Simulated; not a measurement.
# Bands by layer and vacuum level of monolayer C3N4, part 2 of 3

Wanted: the bands by layer, the work function or ionisation potential, and valence spectra of monolayer C3N4.

DFT, r2SCAN, plane-wave PAW, default files, scalar-relativistic.

So far, gap on the k-mesh (eV): step 2 (the crystal that the slab is cut from) 1.82.

## Step 4: Bands by layer

The main run: bands along the zone's path, the projected DOS and the planar potential.

Input file input.yaml:

```yaml
crystal:
  lattice:
    - [4.7844338281, 0.0, 0.0]
    - [-2.3922169141, 4.1434412379, 0.0]
    - [0.0, 0.0, 15.0111242401]
  atoms:
    - { symbol: "N", position: [0.8375522202, 0.1624477798, 0.5002165973] }
    - { symbol: "N", position: [0.8375522202, 0.6751044403, 0.5002165973] }
    - { symbol: "N", position: [0.3248955597, 0.1624477798, 0.5002165973] }
    - { symbol: C, position: [0.6873155452, 0.8436577726, 0.5002161948] }
    - { symbol: C, position: [0.1563422274, 0.8436577726, 0.5002161948] }
    - { symbol: C, position: [0.1563422274, 0.3126844548, 0.5002161948] }
    - { symbol: "N", position: [0.3333333333, 0.6666666667, 0.5002190626] }
kpoints:
  mp_grid: { grid: [6, 6, 1] }
scf:
  occupations: { method: fermi_dirac, width: 0.02 }
  n_extra_bands: 8
hamiltonian:
  xc: r2scan
  pseudopotentials: { kind: paw }
output:
  forces: true
  write_potential: true
  volumetric_format: []
  efg: { contact_densities: true }
  dos:
    projected: true
    de: 0.05
    e_range: [-30, 12]
    method: { smearing: { sigma: 0.12, scheme: gaussian } }
  eigenstates:
    kpoints:
      - [0.33333333, 0.33333333, 0.0]
      - [0.31666667, 0.31666667, 0.0]
      - [0.3, 0.3, 0.0]
      - [0.28333333, 0.28333333, 0.0]
      - [0.26666667, 0.26666667, 0.0]
      - [0.25, 0.25, 0.0]
      # [... 40 more points ...]
      - [0.36666667, 0.26666667, 0.0]
      - [0.35, 0.3, 0.0]
    e_range: [-8.0, 6.0]
    unfold:
      supercell_matrix: [[1, 0, 0], [0, 1, 0], [0, 0, 1]]
      layers:
        axis: 3
        edges: [0.23316, 0.466321, 0.466691, 0.533309, 0.533679, 0.76684]
```

On the command line:

```console
$ dft run input.yaml --threads 2 --pin off --max-ram 4096MiB --backend cpu --events-out ev --progress --plain --runs-dir out
```

Numbers of over 12 decimals in the logs are rounded to 6 here.

The log of the run:

```text
Warning: the atoms were moved onto the symmetric positions of the space group found under crystal.symmetry.tolerance 1.0e-5 (fractional; no operation is sought that the atoms, as they stand in a round, miss by more than twice it, and no atom is moved by as much as it), and the run uses the moved positions. Before a round's move an operation carried an atom to 6.86e-5 Å from where it should land, the largest such dist [...]
[...]
Crystal: 7 atoms, lattice volume = 297.581 Å³
Basis set: ecut = 500 eV, 7561 PW (Γ), exchange–correlation on 144×144×480 points (64 copies of the dense FFT grid, shifted against one another)
Bands: 24, of which v1, the nominal top of the filled ones, is band 16 counted from 1 (15 counted from 0)
Symmetry: 12 space group operations
[...]
k-points: 7 of 36 (time reversal used)
[...]
SCF iter   1: F=—  HF=-2291.564751 eV  |F-HF|=—  |Δ(HF+E_count)|=         —  Δρ=1.04e-2  dr2=3.50e-1  dr2_τ=1.24e0  ethr=1.77e-3  ⟨swp⟩=6.9  Hψ=863  notcnv=0  defer=1
[...]
SCF iter   7: F=-2291.611468 eV  HF=-2291.611468 eV  |F-HF|=1.08e-7  |Δ(HF+E_count)|=   3.51e-6  Δρ=8.49e-6  dr2=8.79e-8  dr2_τ=8.32e-9  ethr=3.13e-10  ⟨swp⟩=19.3  Hψ=1665  notcnv=0
SCF 1 converged in 7 iterations: F = -2291.611468 eV  dr2 = 8.79e-8
[...]
SCF converged after 7 iterations
Free energy (F): -2291.611468 eV
[...]
Internal energy: -2291.611468 eV  (E = F + TS)
E sigma→0 (E₀):  -2291.611468 eV
Fermi energy:    -1.527707 eV
[...]
--- Forces (eV/Å), atoms counted from 1 ---
  atom   1  N      0.00556926    -0.00321542     0.00000000
  atom   2  N     -0.00000000     0.00643083     0.00000000
  atom   3  N     -0.00556926    -0.00321542     0.00000000
  atom   4  C      0.03395182     0.01960209     0.00000000
  atom   5  C     -0.03395182     0.01960209     0.00000000
  atom   6  C      0.00000000    -0.03920419     0.00000000
  atom   7  N      0.00000000    -0.00000000     0.00000000
  max |Σ_I F_I| component: 5.25e-16 eV/Å
[...]
atom   1  N  V_zz =   -11.201491   η = 0.0424   by run symmetry: allowed
            electrostatic potential = -503.155283 V   contact ρ = 1410.955567 e/Å³
  atom   2  N  V_zz =   -11.201491   η = 0.0424   by run symmetry: allowed
            electrostatic potential = -503.155283 V   contact ρ = 1410.955567 e/Å³
  atom   3  N  V_zz =   -11.201491   η = 0.0424   by run symmetry: allowed
            electrostatic potential = -503.155283 V   contact ρ = 1410.955567 e/Å³
  atom   4  C  V_zz =    -2.074093   η = 0.7187   by run symmetry: allowed
            electrostatic potential = -400.412187 V   contact ρ = 864.610654 e/Å³
  atom   5  C  V_zz =    -2.074093   η = 0.7187   by run symmetry: allowed
            electrostatic potential = -400.412187 V   contact ρ = 864.610654 e/Å³
  atom   6  C  V_zz =    -2.074093   η = 0.7187   by run symmetry: allowed
            electrostatic potential = -400.412187 V   contact ρ = 864.610654 e/Å³
  atom   7  N  V_zz =    -8.937084   η = 0.0000   by run symmetry: allowed
            electrostatic potential = -500.312138 V   contact ρ = 1407.712563 e/Å³
--- Band table (eV; the first three rows and the last of 7) ---
  k-point 0: bands = [... 12 lower, -6.1673, -5.2005, -2.5814, -2.5814, -0.4742, -0.4742, 1.7005, 2.5175, ... 4 higher]
  k-point 1: bands = [... 12 lower, -6.2293, -4.8965, -3.1375, -2.6911, -0.2814, 0.0424, 1.9467, 2.7614, ... 4 higher]
  k-point 2: bands = [... 12 lower, -6.3458, -4.7198, -4.5108, -2.9176, 0.1158, 1.1477, 2.6584, 3.4868, ... 4 higher]
  k-point 6: bands = [... 12 lower, -6.1985, -6.0247, -4.1813, -3.6781, -0.0605, 2.5777, 4.3083, 4.4824, ... 4 higher]
```

Elapsed: 16 s, on 2 threads of Intel Xeon 6975P-C (Granite Rapids), shared host; peak memory 1.1 GiB.

This step gave:

```yaml
free_energy: -2291.6115 eV
symmetry_operations: 12
share_of_occupied_states_in_no_projected_shell: 0.0085 of the occupied states in the window
```

A(k,E), total over k along the path and E. Zero: valence-band maximum.

Ten even steps from '_' (0.03 eV⁻¹) to '@' (2.94 eV⁻¹), each cell a mean:
```
____::==::++%%##==::....__....::==**%%**----====--..________
==--..__--==----++%%@@%%%%%%@@%%**==::====::__________..--==
__..====..__--====--::::::::::--======..____....::====--..__
______..==::______::--======--::..______--====--::..________
__________::==..____________________::==::__________________
____________..====..____________--++--::--==========::..____
================**%%%%**++**%%@@##++==::..________..::--====
__________________....--++==::..____________________________
____________________________________________________________
____________________________________________________________
______________::==++%%@@@@@@%%++==--::....__________________
____..--======--++==::______::==++::::--============--..____
++++==::____--==..________________==--______________..==++++
++++++++++%%--..____________________::++::........--==++++++
______====::--========--::--==========++%%##====--..________
__::==..____________..::--::..____________::==----====--..__
@@--________..::====++@@@@@@**======--::::::::----::..::++@@
++%%##++====--::::++==......==++::....::::--==++++%%@@@@##++
....::==..__..--==..____________--==..____--====--::........
________==**==..____________________--++++::________________
____..====--==::__________________..========::....__________
======..______::====--::::::::==++--________::----==========
```
Columns: k along the path (Å⁻¹) from 0 to 2.07; rows upwards: E (eV) from -6.65 to 6.14.

A(k,E), top over k along the path and E. Zero: valence-band maximum.

Ten even steps from '0' (0.01 eV⁻¹) to '9' (0.74 eV⁻¹), each cell a mean:
```
004736742100000123773576521000
431157446777667765367300000134
013411477533333477610011244310
000132001357775410003443210000
000002410000000000342000000000
000000144100000035323444442100
444444556997668975421000012444
000000000124542100000000000000
000000000000000000000000000000
000000000000000000000000000000
000000001122222111000000000000
000011111100000110011111111000
211000110000000001100000000112
444444200000000000121111134444
000121344443234444445544310000
011000000012321000000111111100
310000124459996444432222210123
456554422551114521123344466654
111200144100000034100111100011
000025410000000001453100000000
001442210000000000224421110000
554100011110000121000024445555
```
Columns: k along the path (Å⁻¹) from 0 to 2.07; rows upwards: E (eV) from -6.65 to 6.14.

A(k,E), middle over k along the path and E. Zero: valence-band maximum.

Values in eV⁻¹, 12 rows by 16 columns, each cell a mean:
```
0.25 0.07 0.05 0.05 0.06 0.08 0.09 0.08 0.07 0.07 0.07 0.08 0.11 0.06 0.06 0.26
0.24 0.43 0.31 0.05 0.05 0.05 0.06 0.06 0.05 0.05 0.06 0.32 0.42 0.44 0.43 0.23
0.03 0.03 0.16 0.43 0.15 0.03 0.02 0.03 0.04 0.29 0.43 0.22 0.15 0.08 0.04 0.03
0.39 0.41 0.41 0.43 0.69 0.76 0.74 0.75 0.78 0.56 0.41 0.37 0.32 0.38 0.41 0.40
0.02 0.02 0.02 0.03 0.04 0.07 0.11 0.09 0.05 0.03 0.02 0.02 0.02 0.02 0.02 0.02
0.02 0.03 0.05 0.18 0.57 1.10 1.43 1.32 0.78 0.50 0.25 0.12 0.09 0.06 0.03 0.02
0.72 0.74 0.74 0.95 0.95 0.45 0.15 0.24 0.76 0.86 0.58 0.66 0.67 0.71 0.75 0.72
0.52 0.55 1.13 0.83 0.42 0.20 0.08 0.11 0.34 0.57 1.07 0.60 0.46 0.46 0.48 0.52
0.68 0.68 0.11 0.07 0.12 0.37 0.56 0.48 0.21 0.11 0.11 0.63 0.74 0.73 0.72 0.66
1.16 0.86 0.42 0.42 0.61 0.75 0.72 0.75 0.72 0.45 0.40 0.50 0.98 1.06 1.11 1.17
0.07 0.27 0.82 0.57 0.21 0.04 0.03 0.04 0.09 0.39 0.74 0.68 0.20 0.11 0.07 0.06
0.37 0.38 0.28 0.54 0.66 0.49 0.38 0.38 0.65 0.66 0.37 0.36 0.38 0.38 0.38 0.37
```
Columns: k along the path (Å⁻¹) from 0 to 2.07; rows upwards: E (eV) from -6.65 to 6.14.

Peaks of A(k,E) at the labelled points: for each region the eleven nearest the zero at most, each over 6 % of that point's highest, and the highest may be left out; weight and spread sum the levels within three half widths or 0.3 eV, so near peaks share levels. Peaks of the spectral function, the first 40 of 66 rows:

```csv
point,weight on,E (eV),A (1/eV),weight near the peak,rms spread of levels (eV)
K,total,-6.53,3.992,1,0
K,total,-4.33,4.056,1,0
K,total,-3.61,4.744,2,0.087
K,total,-3.45,4.738,2,0.087
K,total,-1.61,4.07,1,0
K,total,-1.11,4.04,1,0
K,total,2.51,3.958,1,0
K,total,5.15,3.975,1,0
K,top,-6.53,1.112,0.279,0
K,top,-4.33,1.103,0.276,0
K,top,-3.61,0.46,0.186,0.087
K,top,-3.45,0.441,0.186,0.087
K,top,-1.61,0.953,0.238,0
K,top,-1.11,0.34,0.08,0
K,top,2.51,1.038,0.262,0
K,top,5.15,0.915,0.23,0
K,middle,-6.53,1.756,0.439,0
K,middle,-4.33,1.839,0.446,0
K,middle,-3.61,3.815,1.624,0.087
K,middle,-3.45,3.849,1.624,0.087
K,middle,-1.61,2.152,0.52,0
K,middle,-1.11,3.352,0.839,0
K,middle,2.51,1.87,0.472,0
K,middle,5.15,2.132,0.537,0
Γ,total,-3.59,7.996,2,0
Γ,total,-2.63,4.016,1,0
Γ,total,-0.01,7.933,2,0
Γ,total,2.11,7.932,2,0
Γ,total,4.27,4.015,1,0
Γ,total,5.09,4.28,1,0
Γ,total,5.39,4.289,2,0.15
Γ,top,-3.59,2.089,0.523,0
Γ,top,-2.63,0.988,0.246,0
Γ,top,-0.01,0.552,0.138,0
Γ,top,2.11,2.143,0.541,0
Γ,top,4.27,1.531,0.384,0
Γ,top,5.09,1.356,0.332,0
Γ,top,5.39,0.443,0.418,0.121
Γ,middle,-3.59,3.795,0.948,0
Γ,middle,-2.63,2.027,0.504,0
```

The DOS has structure finer than the step of the table below, so its rows give means over 2 eV, whole bins alone (the curve runs from -25.4 to 7.03 eV). Peaks (eV: height): total -7.5: 5.66, -1.9: 4.25, 2.6: 6.11, 6.0: 4.34; N 2p -7.5: 2.96, -1.9: 3.88, -0.4: 2.88, 2.6: 2.57; C 2p -9.4: 1.69, -7.5: 2.50, -3.8: 1.67, 2.6: 3.36; N 2s -22.8: 1.38, -21.4: 1.53, -19.2: 1.42, -18.3: 1.76; C 2s -23.2: 0.922, -22.8: 1.16, -21.4: 0.901, -13.5: 0.781.

Table of DOS by E, zero at the valence-band maximum; means over each step; values in states/eV/cell:

```csv
E (eV),total,N 2p,C 2p,N 2s,C 2s
-24,0.509,0.0446,0.0265,0.230,0.200
-22,1.000,0.119,0.145,0.422,0.298
-20,1.38,0.155,0.345,0.592,0.268
-18,1.12,0.0430,0.437,0.580,0.0460
-16,0.00504,0.00252,0.00106,2.4e-4,0.00112
-14,1.35,0.638,0.307,0.0992,0.282
-12,0.653,0.317,0.186,0.0437,0.0976
-10,1.57,0.812,0.610,0.0388,0.0889
-8,2.24,1.19,0.954,0.0258,0.0253
-6,1.51,0.911,0.448,0.135,0.00445
-4,1.81,1.11,0.531,0.148,0.00368
-2,1.72,1.53,0.0396,0.128,0.00309
0,1.15,0.953,0.0246,0.146,0.00449
2,1.18,0.500,0.642,0,0
4,1.05,0.327,0.419,0.00575,0.0129
6,2.66,0.0434,0.145,0.124,0.128
```

Simulated valence spectra by photon energy, shown to 13 eV, since a deeper line would dwarf them at some energies; the 100 % can be that line's tail at the edge; this run's widths, added to any smearing of the DOS itself: Gaussian 0.6 eV, Lorentzian 0.05 eV plus 0.03 an eV of depth. The intensity by binding energy, zero at the valence-band maximum; values in % of the maximum within 13 eV:

```
binding energy (eV)  150 eV  250 eV  1486.7 eV  9251.7 eV
                 -1    1.34    1.33       1.33       1.32
                  0    48.7    48.0       45.9       45.4
                  1    52.6    52.9       53.7       53.9
                  2    94.7    81.5       44.3       34.6
                  3    44.4    45.2       47.7       48.4
                  4    74.0    64.2       38.7       32.4
                  5    44.7    45.0       46.6       47.2
                  6    56.7    54.0       47.6       46.1
                  7    61.9    53.2       30.7       25.0
                  8    60.1    49.7       22.2       14.9
                  9    41.5    37.3       25.6       21.9
                 10    36.1    32.1       21.3       17.8
                 11    37.3    37.3       36.9       35.4
                 12    32.0    33.4       36.6       35.9
```

Maxima picked by a test of local sharpness, so broad peaks and shoulders can be missing; peaks within 0.45 eV of a curve's cut are left out. Valence peaks, by row, the first 40 of 52 rows:

```csv
photon energy (eV),binding energy (eV),height (% of the maximum within 13 eV),main shell,its share (%)
150,23,83.02,N 2s,58.22
150,21.25,67.8,N 2s,63.92
150,19.25,103.7,N 2s,68.51
150,18.3,95.04,N 2s,81.13
150,13.5,60.45,N 2p,38.87
150,11.8,34.22,N 2p,46.39
150,10.7,42.76,N 2p,53.7
150,9.346,49.02,N 2p,61.79
150,7.496,81.36,N 2p,69.6
150,5.696,59.52,N 2p,58.69
150,4.346,77.37,N 2p,61.94
150,1.996,95.29,N 2p,88.34
150,0.4963,100,N 2p,68.89
250,23,116,N 2s,62.27
250,21.25,94.03,N 2s,68.87
250,19.25,143.1,N 2s,74.21
250,18.3,132.5,N 2s,86.94
250,13.5,67.38,C 2s,40.77
250,11.8,35.67,N 2p,35.05
250,10.75,41.73,N 2p,42.97
250,9.346,43.8,N 2p,54.48
250,7.496,67.02,N 2p,66.55
250,5.646,59.51,N 2p,45.97
250,4.446,76.59,N 2p,46.93
250,1.996,82.03,N 2p,80.83
250,0.4963,100,N 2p,54.26
1487,23,204.6,N 2s,68.56
1487,21.25,165.8,N 2s,75.84
1487,19.25,252.5,N 2s,81.66
1487,18.3,239.6,N 2s,93.36
1487,13.5,84.08,C 2s,53.08
1487,11.8,38.97,C 2s,47.09
1487,10.8,38.89,C 2s,44.01
1487,9.296,29.78,C 2s,40.81
1487,5.646,60.84,N 2s,86.17
1487,4.546,81.06,N 2s,87.86
1487,2.696,60,N 2s,85.67
1487,1.896,44.78,N 2s,65.45
1487,0.4963,100,N 2s,85.67
9252,23,221.7,N 2s,71.37
```

From the valence-band maximum. Table of planar mean, electrostatic potential by z:

```csv
z (Å),"planar mean, electrostatic potential (eV)"
0.0,4.86
0.5,4.86
1.0,4.86
1.5,4.86
2.0,4.86
2.5,4.86
3.0,4.86
3.5,4.86
4.0,4.86
4.5,4.86
5.0,4.85
5.5,4.82
6.0,4.60
6.5,3.15
7.0,-7.25
7.5,-24.4
8.0,-8.03
8.5,3.03
9.0,4.58
9.5,4.82
10.0,4.85
10.5,4.86
11.0,4.86
11.5,4.86
12.0,4.86
12.5,4.86
13.0,4.86
13.5,4.86
14.0,4.86
14.5,4.86
```

The intensity has structure finer than the step of the table below, so its rows give means over 1 eV, whole bins alone (the curve runs from -25.4 to 1.43 eV). Peaks (eV: height): N K -7.5: 66.4, -4.0: 59.6, -2.0: 99.4, -0.5: 81.4; N K, E along x -9.4: 51.7, -7.4: 62.1, -2.8: 46.2, -0.5: 120; N K, E along y -9.4: 51.7, -7.4: 62.1, -2.8: 46.2, -0.5: 120; N K, E along z -7.6: 78.5, -6.1: 76.2, -3.9: 150, -2.1: 242; C K -18.3: 46.9, -9.4: 52.0, -7.5: 99.6, -3.9: 75.1.

Shapes are the site's partial DOS without matrix elements, which overweights lines from ligand s bands. The intensity by emission energy less the core level's binding energy, zero at the valence-band maximum; means over each step; 7 of 8 lines; values in % of the unpolarised maximum:

| emission energy less the core level's binding energy (eV) | N K | N K, E along x | N K, E along y | N K, E along z | C K | C K, E along x | C K, E along y |
| --- | --- | --- | --- | --- | --- | --- | --- |
| -24 | 1.77 | 2.62 | 2.62 | 0.0706 | 2.66 | 3.95 | 3.95 |
| -23 | 4.89 | 7.29 | 7.29 | 0.0790 | 7.75 | 11.6 | 11.6 |
| -22 | 3.60 | 5.36 | 5.36 | 0.0891 | 9.10 | 13.6 | 13.6 |
| -21 | 4.46 | 6.64 | 6.64 | 0.101 | 15.7 | 23.5 | 23.5 |
| -20 | 4.96 | 7.39 | 7.39 | 0.116 | 21.8 | 32.6 | 32.6 |
| -19 | 6.01 | 8.94 | 8.94 | 0.135 | 35.8 | 53.6 | 53.6 |
| -18 | 2.80 | 4.13 | 4.13 | 0.158 | 37.8 | 56.6 | 56.6 |
| -17 | 1.41 | 2.02 | 2.02 | 0.188 | 8.44 | 12.5 | 12.5 |
| -16 | 2.03 | 2.93 | 2.93 | 0.229 | 3.68 | 5.37 | 5.37 |
| -15 | 9.36 | 13.9 | 13.9 | 0.285 | 9.11 | 13.5 | 13.5 |
| -14 | 23.8 | 35.6 | 35.6 | 0.366 | 22.7 | 33.8 | 33.8 |
| -13 | 21.0 | 31.3 | 31.3 | 0.492 | 20.8 | 30.9 | 30.9 |
| -12 | 16.3 | 24.1 | 24.1 | 0.706 | 19.1 | 28.1 | 28.1 |
| -11 | 21.9 | 32.4 | 32.4 | 1.13 | 28.2 | 41.4 | 41.4 |
| -10 | 27.5 | 40.1 | 40.1 | 2.34 | 39.7 | 57.8 | 57.8 |
| -9 | 31.2 | 39.8 | 39.8 | 14.1 | 44.5 | 54.9 | 54.9 |
| -8 | 48.7 | 40.4 | 40.4 | 65.3 | 74.0 | 52.4 | 52.4 |
| -7 | 50.3 | 51.5 | 51.5 | 47.8 | 66.4 | 58.9 | 58.9 |
| -6 | 40.4 | 28.3 | 28.3 | 64.5 | 37.8 | 9.65 | 9.65 |
| -5 | 37.0 | 30.4 | 30.4 | 50.1 | 25.3 | 3.67 | 3.67 |
| -4 | 55.7 | 22.7 | 22.7 | 122 | 59.9 | 2.01 | 2.01 |
| -3 | 40.1 | 34.7 | 34.7 | 50.7 | 13.5 | 2.64 | 2.64 |
| -2 | 80.7 | 29.9 | 29.9 | 182 | 5.31 | 1.96 | 1.96 |
| -1 | 51.2 | 66.3 | 66.3 | 21.1 | 3.65 | 4.27 | 4.27 |
| 0 | 41.9 | 61.5 | 61.5 | 2.53 | 2.21 | 2.83 | 2.83 |

Broadened DOS, unweighted empty DOS against E, zero at the valence-band maximum; read off at these points:

```csv
E (eV),"broadened DOS, unweighted empty DOS (states/eV/cell)"
-0.97,0
-0.67,0
-0.47,0
-0.17,0
0.03,0
0.33,0
0.53,0
0.83,0
1.03,6.4e-5
1.33,0.00343
1.63,0.0626
1.83,0.258
2.13,1.15
2.33,2.16
2.63,2.93
2.83,2.20
3.13,0.834
3.33,0.696
3.63,0.946
3.83,0.821
4.13,0.841
4.43,1.69
4.63,1.91
4.93,1.73
5.13,1.84
5.43,1.98
5.63,2.25
5.93,2.97
6.03,3.01
6.13,2.89
6.43,2.43
```

Recipe: projected DOS times atomic cross section and asymmetry factor (linear light, 0° from the polarisation), occupied states only, Fermi edge at 300 K, a Lorentzian width of 0.05 eV growing by 0.03 eV per eV of binding energy, and a resolution of 0.6 eV. Each atom is damped by exp[−depth/(λ cos θ)], θ = 45° from the normal, λ from the universal curve. Curves are cut 10 eV under the photon energy, above any shell that the free atom's threshold puts out of reach, or at the lower edge of the window: 25.4 eV at 150 eV, 25.4 eV at 250 eV, 25.4 eV at 1486.7 eV and 25.4 eV at 9251.7 eV. Matrix elements of the solid and inelastic losses aren't modelled, nor non-dipole terms, which matter above 3 keV.

Share of each shell in the spectrum's area (%), by photon energy:

```
shell  150 eV  250 eV  1486.7 eV  9251.7 eV
 N 2s    37.0    49.3       73.6       79.6
 N 2p    40.8    28.6        5.1        0.7
 C 2s    13.4    16.4       20.4       19.6
 C 2p     8.9     5.8        0.9        0.1
```

[end of part 2 of 3]

[Logs are printed without paths, hosts, clocks, repeated set-up lines and the standing remarks that a program may print on its own settings, such as how far it seeks lower states.]

[Hosts, paths, dates, database ids (printed as entryN), source tags and the programs' standing remarks are cut or masked in the printed files.]

[Maps of the electrostatic potential energy from the program leave out the sawtooth potential of an applied field or a dipole correction, so their vacuum need not be flat; work functions include it.]
